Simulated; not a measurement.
## GaN (P6_3mc):H_i (+1), local modes and isotope shifts

Which modes are local to H_i in GaN (P6_3mc), and how do they shift with mass?

Main program and level: unnamed code; plane-wave PAW DFT, PBE; finite-displacement force constants among the atoms nearest to a defect, the others at rest; PAW set soft_1.

### 1. The structure

The cell holds 73 atoms: 36 Ga, 36 N and 1 H. Cell: a = 9.656 Å, b = 9.656 Å, c = 10.487 Å, α = 90.0°, β = 90.0°, γ = 120.0°. It derives from GaN (space group P6_3mc). Nearest the centre at fractional (0.500, 0.333, 0.469): H73 at 0.52 Å, N35 at 1.26 Å, Ga26 at 1.51 Å, N3 at 2.48 Å, Ga58 at 2.51 Å, N27 at 2.51 Å, Ga34 at 2.56 Å, N32 at 2.58 Å. The cell carries charge +1.

Coordinates:

```xyz
73
Lattice="9.6559 0.0000 0.0000 -4.8279 8.3622 0.0000 0.0000 0.0000 10.4871" Properties=species:S:1:pos:R:3 pbc="T T T"
Ga    1.6256    0.9504    2.6133
Ga    0.0046    1.8662    5.2644
N     1.6198    0.9111    4.6109
N     0.0096    1.8696    1.9919
Ga    1.5709    0.9052    7.9267
Ga   -0.0025    1.8681   10.5037
N     1.6078    0.9323    9.8737
N     0.0071    1.8560    7.2283
Ga    0.0027    3.7309    2.6141
Ga   -1.6127    4.6339    5.2444
N     0.0066    3.7156    4.5936
N    -1.6071    4.6542    1.9755
Ga   -0.0048    3.7151    7.8684
Ga   -1.6078    4.6507   10.4879
N    -0.0048    3.7176    9.8325
N    -1.6097    4.6433    7.2126
Ga   -1.6071    6.5097    2.6222
Ga   -3.2439    7.3740    5.2502
N    -1.6086    6.4962    4.6005
N    -3.2069    7.4555    1.9844
Ga   -1.6086    6.4965    7.8760
Ga   -3.2147    7.4322   10.4993
N    -1.6077    6.5089    9.8442
N    -3.2188    7.4285    7.2198
Ga    4.8214    0.9518    2.6127
Ga    3.2442    1.3811    5.4786
N     4.8468    0.9036    4.6052
N     3.2228    1.9101    1.9878
Ga    4.8754    0.9063    7.9315
Ga    3.2212    1.8689   10.4877
N     4.8364    0.9335    9.8762
N     3.2239    1.8156    7.3040
Ga    3.2227    3.8164    2.4576
Ga    1.5546    4.7072    5.2493
N     3.1885    3.9552    4.4494
N     1.5804    4.6887    1.9261
Ga    3.2172    3.7231    7.8620
Ga    1.5932    4.6645   10.4504
N     3.2190    3.7254    9.8310
N     1.6112    4.6427    7.2085
Ga    1.6056    6.5331    2.6049
Ga    0.0249    7.3810    5.2511
N     1.6149    6.5300    4.5824
N    -0.0092    7.4566    1.9825
Ga    1.6178    6.5070    7.8692
Ga   -0.0011    7.4331   10.4999
N     1.6097    6.5221    9.8311
N     0.0009    7.4308    7.2217
Ga    8.0530    0.9409    2.6302
Ga    6.4535    1.8579    5.2626
N     8.0602    0.9384    4.6038
N     6.4390    1.8671    1.9909
Ga    8.0521    0.9284    7.8782
Ga    6.4486    1.8668   10.5040
N     8.0513    0.9374    9.8482
N     6.4402    1.8528    7.2275
Ga    6.4413    3.7268    2.6134
Ga    4.8599    4.6562    5.2450
N     6.4305    3.7050    4.5915
N     4.8627    4.6852    1.9286
Ga    6.4437    3.7118    7.8680
Ga    4.8466    4.6619   10.4505
N     6.4452    3.7163    9.8326
N     4.8240    4.6331    7.2054
Ga    4.8360    6.5284    2.6086
Ga    3.2243    7.4458    5.2482
N     4.8207    6.4976    4.5872
N     3.2228    7.4485    1.9743
Ga    4.8225    6.5006    7.8645
Ga    3.2222    7.4419   10.4868
N     4.8319    6.5182    9.8287
N     3.2214    7.4351    7.2153
H     3.0072    2.9569    4.4710
```

The cell's shortest repeat is 9.7 Å.

### 2. Vibrational modes, charge +1

Displacing only the atoms next to the defect is far cheaper than the whole cell and serves for modes that stay there; each atom costs up to six self-consistent solves.

The 6 atoms nearest to the defect's light atom are displaced in turn, the others stay at rest.

File phon.qp1/input.yaml:

```yaml
crystal:
  lattice:
    - [9.65586404, 0.0, 0.0]
    - [-4.82793202, 8.36222355, 0.0]
    - [0.0, 0.0, 10.487068]
  atoms:
    - { symbol: Ga, position: [0.22517414011, 0.11365105364, 0.24918802792] }
    - { symbol: Ga, position: [0.11206230498, 0.22317173549, 0.50199428745] }
    - { symbol: "N", position: [0.22222477659, 0.10894922713, 0.43967428699] }
    - { symbol: "N", position: [0.11278442446, 0.22357788119, 0.18993624397] }
    - { symbol: Ga, position: [0.21681866762, 0.10825058034, 0.75585445485] }
    - { symbol: Ga, position: [0.11143263669, 0.22339307092, 1.00158981564] }
    - { symbol: "N", position: [0.22224897348, 0.1114842505, 0.94150957293] }
    - { symbol: "N", position: [0.11170433164, 0.22194627412, 0.68925653034] }
    - { symbol: Ga, position: [0.22335665064, 0.44615932293, 0.24926672251] }
    - { symbol: Ga, position: [0.11005476068, 0.55414721676, 0.50007967905] }
    - { symbol: "N", position: [0.22285100878, 0.44433504071, 0.43802504857] }
    - { symbol: "N", position: [0.11184502278, 0.55657008799, 0.18837528945] }
    - { symbol: Ga, position: [0.2216342645, 0.44426663435, 0.7502920793] }
    - { symbol: Ga, position: [0.11156124899, 0.55615162815, 1.0000747393] }
    - { symbol: "N", position: [0.22178394952, 0.44456732442, 0.93758748995] }
    - { symbol: "N", position: [0.11092883534, 0.55526686738, 0.68776274266] }
    - { symbol: Ga, position: [0.22279744198, 0.77846195227, 0.25003847069] }
    - { symbol: Ga, position: [0.1049555295, 0.881820537, 0.50063322513] }
    - { symbol: "N", position: [0.22182761024, 0.7768468456, 0.43868412262] }
    - { symbol: "N", position: [0.11366054542, 0.89156688359, 0.18922784204] }
    - { symbol: Ga, position: [0.22185147564, 0.77688612203, 0.7510223481] }
    - { symbol: Ga, position: [0.11145699102, 0.88877700392, 1.0011690237] }
    - { symbol: "N", position: [0.22268223935, 0.77836629492, 0.9386966827] }
    - { symbol: "N", position: [0.11081399556, 0.88833673646, 0.68844969954] }
    - { symbol: Ga, position: [0.55623384264, 0.11382560518, 0.24913282249] }
    - { symbol: Ga, position: [0.41856507908, 0.16516286362, 0.52241210624] }
    - { symbol: "N", position: [0.55597504526, 0.108052069, 0.43912964917] }
    - { symbol: "N", position: [0.44798170709, 0.2284252799, 0.18954810551] }
    - { symbol: Ga, position: [0.55910239487, 0.10838256112, 0.75631423374] }
    - { symbol: Ga, position: [0.44534243684, 0.22349146307, 1.00006069097] }
    - { symbol: "N", position: [0.55669501578, 0.11163860651, 0.94175472145] }
    - { symbol: "N", position: [0.44243774228, 0.21711507268, 0.69647755387] }
    - { symbol: Ga, position: [0.56195002165, 0.45639136915, 0.23434342996] }
    - { symbol: Ga, position: [0.44245789771, 0.56291573083, 0.50055031447] }
    - { symbol: "N", position: [0.56669889019, 0.47297864333, 0.42427435815] }
    - { symbol: "N", position: [0.44401644991, 0.56069610688, 0.18366478233] }
    - { symbol: Ga, position: [0.55580573008, 0.44523105122, 0.74968637508] }
    - { symbol: Ga, position: [0.4438973106, 0.55780447197, 0.99650768059] }
    - { symbol: "N", position: [0.55612371321, 0.44550052582, 0.9374380471] }
    - { symbol: "N", position: [0.44446193809, 0.55519894434, 0.68736667437] }
    - { symbol: Ga, position: [0.55691769055, 0.7812687073, 0.24839411855] }
    - { symbol: Ga, position: [0.44391412144, 0.88266237283, 0.50071764502] }
    - { symbol: "N", position: [0.55769569439, 0.7808916971, 0.43695998263] }
    - { symbol: "N", position: [0.44489839985, 0.89170119703, 0.18904483089] }
    - { symbol: Ga, position: [0.55661688978, 0.77814405319, 0.75037238244] }
    - { symbol: Ga, position: [0.44433096577, 0.88889212067, 1.00122109653] }
    - { symbol: "N", position: [0.55668705042, 0.77995082443, 0.9374518721] }
    - { symbol: "N", position: [0.44439812704, 0.88861352255, 0.68863320363] }
    - { symbol: Ga, position: [0.8902656122, 0.11252377103, 0.25080346365] }
    - { symbol: Ga, position: [0.77944183643, 0.2221756402, 0.501820385] }
    - { symbol: "N", position: [0.89085208088, 0.11221506106, 0.43899760448] }
    - { symbol: "N", position: [0.77848464289, 0.22327847782, 0.18984184897] }
    - { symbol: Ga, position: [0.88941335139, 0.1110210957, 0.75122936178] }
    - { symbol: Ga, position: [0.77946398377, 0.22324595327, 1.00161931576] }
    - { symbol: "N", position: [0.88987295013, 0.11210440736, 0.93907776389] }
    - { symbol: "N", position: [0.77775709391, 0.22156380785, 0.68918689033] }
    - { symbol: Ga, position: [0.88992417611, 0.44567371565, 0.24920575651] }
    - { symbol: Ga, position: [0.78172384194, 0.55681717567, 0.50013718044] }
    - { symbol: "N", position: [0.88749878334, 0.4430656824, 0.43782346087] }
    - { symbol: "N", position: [0.78373408113, 0.56027636034, 0.18389981787] }
    - { symbol: Ga, position: [0.88926828552, 0.44387439259, 0.75025260663] }
    - { symbol: Ga, position: [0.78068716664, 0.55750122947, 0.99651711045] }
    - { symbol: "N", position: [0.88969516081, 0.44441659414, 0.93758983283] }
    - { symbol: "N", position: [0.7766108988, 0.55404558662, 0.68707221534] }
    - { symbol: Ga, position: [0.89118720548, 0.78069568546, 0.24874844812] }
    - { symbol: Ga, position: [0.77911946573, 0.89040430074, 0.50044498035] }
    - { symbol: "N", position: [0.88776262766, 0.77701895184, 0.43741323204] }
    - { symbol: "N", position: [0.77913425204, 0.89073184793, 0.18825973193] }
    - { symbol: Ga, position: [0.8881216092, 0.77737544967, 0.74992283901] }
    - { symbol: Ga, position: [0.77868059149, 0.88994444192, 0.99997425922] }
    - { symbol: "N", position: [0.89015332521, 0.77947579967, 0.93722249184] }
    - { symbol: "N", position: [0.77818521826, 0.88912895792, 0.6880220623] }
    - { symbol: H, position: [0.48824224856, 0.35360019762, 0.42633575959] }
  host:
    repeats: [3, 3, 2]
    atoms:
      - { symbol: Ga, position: [0.66666667, 0.33333333, 0.49913687] }
      - { symbol: Ga, position: [0.33333333, 0.66666667, 0.99913687] }
      - { symbol: "N", position: [0.66666667, 0.33333333, 0.87586313] }
      - { symbol: "N", position: [0.33333333, 0.66666667, 0.37586313] }
total_charge: 1
basis:
  ecutwfc: 420
  xc_grid: 2
hamiltonian:
  xc: pbe
  pseudopotentials: { kind: paw, paw: { folder: soft_1 } }
kpoints:
  mp_grid: { grid: [1, 1, 1] }
scf:
  occupations: { method: fermi_dirac, width: 0.01 }
  max_iter: 100
output: {}
checkpoint:
  read: "../qp1.relax_smeared.run"
  write: "../phon.qp1.run"
  compress: false
  write_wavefunctions: false
  write_every: 100000
phonons:
  supercell: [1, 1, 1]
  displaced_sites: [2, 25, 32, 33, 34, 72]
```

Command:

```sh
$ dft run input.yaml --threads 4 --pin off --max-ram 7536MiB --backend cpu --events-out ev --progress --plain --runs-dir out
```

Numbers of over 12 decimals in the logs are rounded to 6 here.

Output:

```text
[... repeated set-up lines and file paths are left out, and long positions are rounded to six places ...]
Engine: dft, aarch64-unknown-linux-gnu
Pseudopotentials: kind: paw
Pseudopotential: Ga, paw, valence charge 13, recommended cutoff 420 eV (normal), soft_1/Ga.paw
Pseudopotential: N, paw, valence charge 5, recommended cutoff 420 eV (normal), soft_1/N.paw
Pseudopotential: H, paw, valence charge 1, recommended cutoff 420 eV (normal), soft_1/H.paw
Functional definition: PBE
  parameter kappa = 0.804
  parameter beta = 0.066725
  exchange = pbe_x(kappa = kappa, mu = beta*pi^2/3)
  correlation = pbe_c(beta = beta)
Crystal: 73 atoms, lattice volume = 846.773 Å³
Basis set: ecut = 420 eV, 16529 PW (Γ), exchange–correlation on 144×144×144 points (8 copies of the dense FFT grid, shifted against one another)
Bands: 397, of which v1, the nominal top of the filled ones, is band 324 counted from 1 (323 counted from 0)
Symmetry: 1 space group operations
k-points: 1
Non-local potential: Ga, projectors of the file, l = 0: 2, l = 1: 2, l = 2: 3, l = 3: 1
Non-local potential: N, projectors of the file, l = 0: 2, l = 1: 2, l = 2: 1
Non-local potential: H, projectors of the file, l = 0: 2, l = 1: 1
PAW form: soft (Blöchl's): semilocal exchange-correlation on the pseudo side does not see the compensation charge
PAW one-centre angular grid: Ga, 590 points (default); XC on 64 Gauss nodes
PAW one-centre angular grid: N, 110 points (default); XC on 64 Gauss nodes
PAW one-centre angular grid: H, 110 points (default); XC on 64 Gauss nodes
Initial density: read from a saved state, or passed on in memory by an earlier SCF of this step, an earlier step, the calling program or the single point that the run made first
Initial wavefunctions: those read from a saved state, or passed on in memory by an earlier step or the calling program
Functional: x = pbe(κ = 0.804, μ = 0.219515), c = pbe(β = 0.066725)
iter 1 solved again at ethr=1.33e-11 eV; its pass at ethr=3.10e-3 eV (dr2=8.59e-8 eV) is discarded
SCF iter   1: F=—  HF=-150065.097881 eV  |F-HF|=—  |Δ(HF+E_count)|=         —  Δρ=3.20e-6  dr2=8.60e-8  ethr=1.33e-11  ⟨swp⟩=1.0  Hψ=1103  notcnv=0
preconditioner: auto → Resta (q_TF=auto, 2.609 Å⁻¹)  ε∞=5.0  [insulator: Δε(μ)=1.641 eV  Ē_g=16.323 eV  σ=0.010 eV  W_gap=1.00  n_scr=242 (ndim 8)  ℏωp=32.5 eV  f_vac=0.015  D(μ)=0.00/eV (n_scr^D=0)  ε∞_Penn≈5.0]
SCF iter   2: F=—  HF=-150065.097880 eV  |F-HF|=—  |Δ(HF+E_count)|=   1.59e-8  Δρ=1.00e-6  dr2=9.80e-9  ethr=1.33e-11  ⟨swp⟩=2.0  Hψ=721  notcnv=0
SCF iter   3: F=—  HF=-150065.097880 eV  |F-HF|=—  |Δ(HF+E_count)|=   2.53e-9  Δρ=6.38e-7  dr2=4.48e-9  ethr=1.51e-12  ⟨swp⟩=2.0  Hψ=692  notcnv=0
SCF iter   4: F=—  HF=-150065.097880 eV  |F-HF|=—  |Δ(HF+E_count)|=   3.29e-9  Δρ=4.17e-7  dr2=1.62e-9  ethr=1.00e-12  ⟨swp⟩=2.0  Hψ=716  notcnv=0
SCF iter   5: F=—  HF=-150065.097880 eV  |F-HF|=—  |Δ(HF+E_count)|=  1.75e-10  Δρ=8.69e-8  dr2=8.52e-11  ethr=1.00e-12  ⟨swp⟩=2.0  Hψ=652  notcnv=0
SCF iter   6: F=-150065.097880 eV  HF=-150065.097880 eV  |F-HF|=5.82e-11  |Δ(HF+E_count)|=  5.82e-11  Δρ=3.27e-8  dr2=8.64e-12  ethr=1.00e-12  ⟨swp⟩=4.0  Hψ=1155  notcnv=0
SCF 1 converged in 6 iterations: F = -150065.097880 eV  dr2 = 8.64e-12
[...]
SCF 2 converged in 9 iterations: F = -150065.097817 eV  dr2 = 1.52e-12
[...]
SCF 3 converged in 5 iterations: F = -150065.097823 eV  dr2 = 2.77e-12
[...]
SCF 4 converged in 9 iterations: F = -150065.097844 eV  dr2 = 1.28e-12
[...]
SCF 5 converged in 5 iterations: F = -150065.097834 eV  dr2 = 5.57e-12
[...]
SCF 6 converged in 9 iterations: F = -150065.097827 eV  dr2 = 1.49e-12
[...]
SCF 7 converged in 5 iterations: F = -150065.097830 eV  dr2 = 3.33e-12
[...]
SCF 8 converged in 9 iterations: F = -150065.097812 eV  dr2 = 4.36e-12
[...]
SCF 9 converged in 5 iterations: F = -150065.097811 eV  dr2 = 4.04e-12
[...]
SCF 10 converged in 9 iterations: F = -150065.097842 eV  dr2 = 3.64e-12
[...]
SCF 11 converged in 5 iterations: F = -150065.097858 eV  dr2 = 4.27e-12
[...]
SCF 12 converged in 10 iterations: F = -150065.097807 eV  dr2 = 2.83e-12
[...]
SCF 13 converged in 5 iterations: F = -150065.097810 eV  dr2 = 3.45e-12
[...]
SCF 14 converged in 9 iterations: F = -150065.097828 eV  dr2 = 4.17e-12
[...]
SCF 33 converged in 5 iterations: F = -150065.097820 eV  dr2 = 1.36e-12
[...]
SCF 34 converged in 9 iterations: F = -150065.097730 eV  dr2 = 4.41e-12
[...]
SCF 35 converged in 5 iterations: F = -150065.097743 eV  dr2 = 2.01e-12
[...]
SCF 36 converged in 9 iterations: F = -150065.097821 eV  dr2 = 1.48e-12
[...]
SCF 37 converged in 5 iterations: F = -150065.097851 eV  dr2 = 1.62e-12
SCF converged after 6 iterations
Free energy (F): -150065.097880 eV
Harris-Foulkes:  -150065.097880 eV  (|F-HF|=5.82e-11)
Internal energy: -150065.097880 eV  (E = F + TS)
E sigma→0 (E₀):  -150065.097880 eV
Fermi energy:    10.170115 eV
--- Per-component energies (eV) ---
  E_band       = -418.027814
  E_kinetic    = 8659.111880
  E_local      = -52000.572958  (includes V_loc(G=0)·N_el)
  E_nonlocal   = -1967.077645
  E_hartree    = 32655.820931
  E_xc         = -4389.837513
  E_vxc        = -4696.133331  (∫ρ·V_xc dr)
  E_paw        = -76499.503197  (= ΣΔE_a)
  E_vpaw       = -15725.025342  (= ΣTr[D̂ρ^β])
  E_aug_tail   = 0.027531  (compensation charges beyond the density's cutoff)
  E_ewald      = -56523.066908
  E_smearing   = -0.000000  (= −TS)
  E_closure    = -0.000000  (closes the sum)
  E_deformation_potential = 17.533177  (in the stress; not in F)
  Σ components = -150065.097880   (vs F -150065.097880, Δ=0.00e0)
--- Forces (eV/Å), atoms counted from 1 ---
  atom   1  Ga     0.00105354    -0.00063860    -0.00079477
  atom   2  Ga    -0.00161390    -0.00063736     0.00000922
  atom   3  N     -0.00115405     0.00182675    -0.00066042
  [... 22 atoms left out ...]
  atom  26  Ga     0.00018818    -0.00318558    -0.00047093
  atom  27  N      0.00023495     0.00263659     0.00013991
  atom  28  N      0.00007910    -0.00094081    -0.00042234
  [... 3 atoms left out ...]
  atom  32  N     -0.00039468    -0.00098357    -0.00093630
  atom  33  Ga     0.00141557     0.00051033     0.00135826
  atom  34  Ga     0.00144072     0.00035689    -0.00002935
  atom  35  N      0.00035227    -0.00275284    -0.00600412
  [... 22 atoms left out ...]
  atom  58  Ga     0.00272939     0.00551360     0.00016660
  [... 14 atoms left out ...]
  atom  73  H     -0.00150490     0.00161804     0.00114368
  max |Σ_I F_I| component: 4.23e-6 eV/Å
--- Band table (eV) ---
  k-point 0: bands = ["-6.9531", "-6.4293", "-6.1245", "-6.0535", [... 389 left out ...] "17.6944", "18.0851", "18.0936", "18.1359"]
--- Phonons: 36 displaced members + reference (amplitude 0.0025 Å, Σ member SCF iterations 252) ---
  symmetry images taken by strict's conditions (phonons.symmetry_images: auto; settled by no image being taken that strict refuses)
  force constants formed among 6 of 73 sites (N 2, Ga 25, Ga 32, Ga 33, N 34, H 72); the other 67 at rest. The modes move the named sites alone.
  the frequencies, the zero-point energy and the sums are of the block with the acoustic sum rule laid on its rows. Row sums over every site: 1.2e-3 eV/Å² at the most
  transpose residual: 3.5e-4 eV/Å²
  largest component of a force at the reference: 6.0e-3 eV/Å on a named site, 5.5e-3 eV/Å on a site at rest
  frequencies among the named sites at Γ of the cell (cm⁻¹): 127.86 165.31 231.25 240.20 258.74 260.48 265.99 284.65 299.06 343.20 474.81 506.02 549.66 554.17 648.20 657.60 902.99 3488.94
  unstable modes among the named sites: 0
  frequencies as built, with no sum rule (cm⁻¹): 127.88 165.31 231.25 240.20 258.73 260.48 265.99 284.65 299.06 343.22 474.82 506.03 549.65 554.18 648.20 657.60 903.05 3488.94
  zero-point energy: 0.635986 eV/cell   skipped modes (ω ≤ 0): 0
  not written: the harmonic force-constant file, the file of eigenvectors (these modes' are written with the force constants), the density of states and the dispersion, which are of every site
```

It took 5.8 min on 4 threads of Arm Neoverse V1, shared host; peak memory 1.3 GiB.

Frequencies (cm⁻¹): 128, 165, 231, 240, 259, 260, 266, 285, 299, 343, 475, 506, 550, 554, 648, 658, 903, 3489.

The highest modes, neighbours within 0.3 cm⁻¹ together, with the atoms that hold the largest share of the mass-weighted motion:

```tsv
mode (cm⁻¹)	modes	mostly on	share
3489	1	H73	0.94
903	1	H73	0.87
658	1	2 N atoms	0.73
648	1	2 N atoms	0.81
554	1	2 N atoms	0.88
550	1	N3	0.80
506	1	N3	0.85
475	1	2 N atoms	0.53
343	1	N35	0.64
299	1	Ga26	0.90
285	1	Ga33	0.88
266	1	2 Ga atoms	0.99
```

Displacements in the mode at 3489 cm⁻¹, the longest set to 1:

```tsv
atom	x	y	z
H73	-0.15	-0.99	0.06
N35	0.01	0.07	0.00
```

The same force constants with one atom's mass changed (harmonic; one of equivalent atoms and modes; a selection: the three modes with most weight on each atom were tried, and rows pass where the shift fits the atom's share). 0.113 u is the muon, whose zero-point motion makes the harmonic value poor.

```tsv
atom	mass (u)	new mass (u)	mode (cm⁻¹)	with the new mass (cm⁻¹)	old over new
H73	1.008	0.113	3489	10126	0.345
H73	1.008	2.014	3489	2542	1.373
H73	1.008	2.014	903	689	1.310
H73	1.008	3.016	3489	2137	1.632
N35	14.007	15.000	475	468	1.016
N35	14.007	15.000	343	336	1.022
```

### 3. Outcome

```yaml
atoms_displaced: 6
highest_modes: 3489, 903, 658, 648 cm⁻¹
highest_mode_lies_on: H73, share 0.94
```

**Reading.** The highest mode among the displaced atoms lies at 3489 cm⁻¹, with a share of 0.94 on H73. More than 3 % above the host's highest zone-centre mode (695 cm⁻¹, from a linear-response run of the host's unit cell, which may be at another functional or a lower cutoff, so it is good to some per cent) lie 3489 cm⁻¹ (H73), 903 cm⁻¹ (H73). A mode above the host's spectrum can't spread into the crystal, and holding atoms can only lower the highest mode, so that one is local unless the host has higher modes off the zone centre. In the relaxed cell the nearest neighbours of H73 are N35 at 1.01 Å, Ga26 at 1.89 Å and Ga33 at 2.20 Å. Deuterium moves the 3489 cm⁻¹ mode to 2542 cm⁻¹, a ratio of 1.373 against √2 = 1.414 for a hydrogen on a fixed wall. These values are harmonic: anharmonicity lowers a free stretch of hydrogen by some per cent, and for hydrogen in a short hydrogen bond or a bridge it is much larger. Limits: harmonic modes at zero temperature, the far atoms held, one cell of 73 atoms sampled at the zone centre, and PBE's own bond lengths, which move frequencies by a few per cent.

[Logs are printed without paths, hosts, clocks, repeated set-up lines and the standing remarks that a program may print on its own settings, such as how far it seeks lower states.]

[Hosts, paths, dates, database ids (printed as entryN), source tags and the programs' standing remarks are cut or masked in the printed files.]

[For some hosts the program warned that the k-mesh of the response run may be too coarse for force constants and the static dielectric constant; such warnings are not shown here.]
